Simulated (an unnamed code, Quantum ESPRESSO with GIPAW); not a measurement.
# LiHS: reducing one 7Li shielding tensor by hand

A GIPAW calculation (PBE, plane-wave PAW, Quantum ESPRESSO with GIPAW in a patched development version; no macroscopic shape term) gives this shielding tensor, in ppm and Cartesian axes, for one Li site of LiHS (atom 3; LiS4; site symmetry 2):

```
     80.676       -1.930        0.000
     -0.962       77.972        0.000
      0.000        0.000       77.601
```

The cell is the Ama2 form of a database entry, hydrogen atoms relaxed, static and at 0 K.

Shifts follow from reference lines fitted to measured solids with this functional and these files. 7Li: δ = (88.06 − σ), zero at aqueous Li+, fitted to 5 measured values, from Li2O, Li2S, LiBr, LiCl and LiF, with a scatter of 1.1 ppm r.m.s., with σ taken with the shape term of a sphere (8.4 ppm here). Kinds of site that fitted badly were split off after the misses were seen, so the scatter is that of the points kept.

**Task.** Find the isotropic shielding, the principal values, span and skew, and the reduced anisotropy and asymmetry, and turn them into shifts.

1. The isotropic value is a third of the trace: (80.676 + 77.972 + 77.601) / 3 = 78.75 ppm.

2. Line positions depend to first order on the symmetric part alone, (σ + σᵀ)/2. The antisymmetric part, at most 0.48 ppm here, drops out. Less the isotropic value, the symmetric part is

```
      1.926       -1.446        0.000
     -1.446       -0.778        0.000
      0.000        0.000       -1.149
```

3. For this traceless matrix D, let p = tr(D²)/6 = 1.636 and q = det(D)/2 = 2.061. With φ = arccos(q / p^(3/2)) / 3 = 3.32°, the eigenvalues are 2√p cos(φ + 120°·m): 2.55, -1.15 and -1.41. So σ11 = 77.34, σ22 = 77.60 and σ33 = 81.30 ppm.

4. Span Ω = σ33 − σ11 = 3.96 ppm. Skew κ = 3(σ_iso − σ22)/Ω = 0.87.

5. In the Haeberlen order, zz is the value farthest from σ_iso (81.30), yy the nearest (77.60). The reduced anisotropy is σ_zz − σ_iso = 2.55 ppm and η = (σ_yy − σ_xx)/(σ_zz − σ_iso) = 0.10.

6. On the shift scale δ = (88.06 − σ − 8.42): δ_iso = 0.89 ppm, δ11 = 2.29, δ22 = 2.04, δ33 = -1.67 ppm. From the shielding alone, a static powder pattern of a rigid site has its edges at δ11 and δ33 and its peak at δ22; the quadrupolar coupling of this nucleus reshapes it and can swamp it. The line's scatter, 1.1 ppm, is the least error to expect on δ_iso. The sphere's term is a rough estimate taken as isotropic; its anisotropy can move the principal values by a few ppm, most in hexagonal and trigonal cells, where this build's susceptibility is unreliable.

Measured cost of this study's runs, whether or not they are used above (PBE+D3(BJ), LiHS, 6 atoms, k-mesh 4×6×6, cutoff 55 Ry), all on 2 MPI ranks of Arm Neoverse V1, shared host:

| program | run | wall time |
| --- | --- | --- |
| Quantum ESPRESSO's pw.x | SCF | 38 s |
| Quantum ESPRESSO's gipaw.x | NMR shieldings | 8.5 min |

Each time is that of one step. Some steps read the files of earlier runs, which need not all be listed here.

[Banner, clock, file and message-heading lines were taken out of the pw.x and gipaw.x logs.]

[Logs are printed without paths, hosts, clocks, repeated set-up lines and the standing remarks that a program may print on its own settings, such as how far it seeks lower states.]

[Hosts, paths, dates, database ids (printed as entryN), source tags and the programs' standing remarks are cut or masked in the printed files.]

[This study's Quantum ESPRESSO runs used a patched development version (8.0dev).]
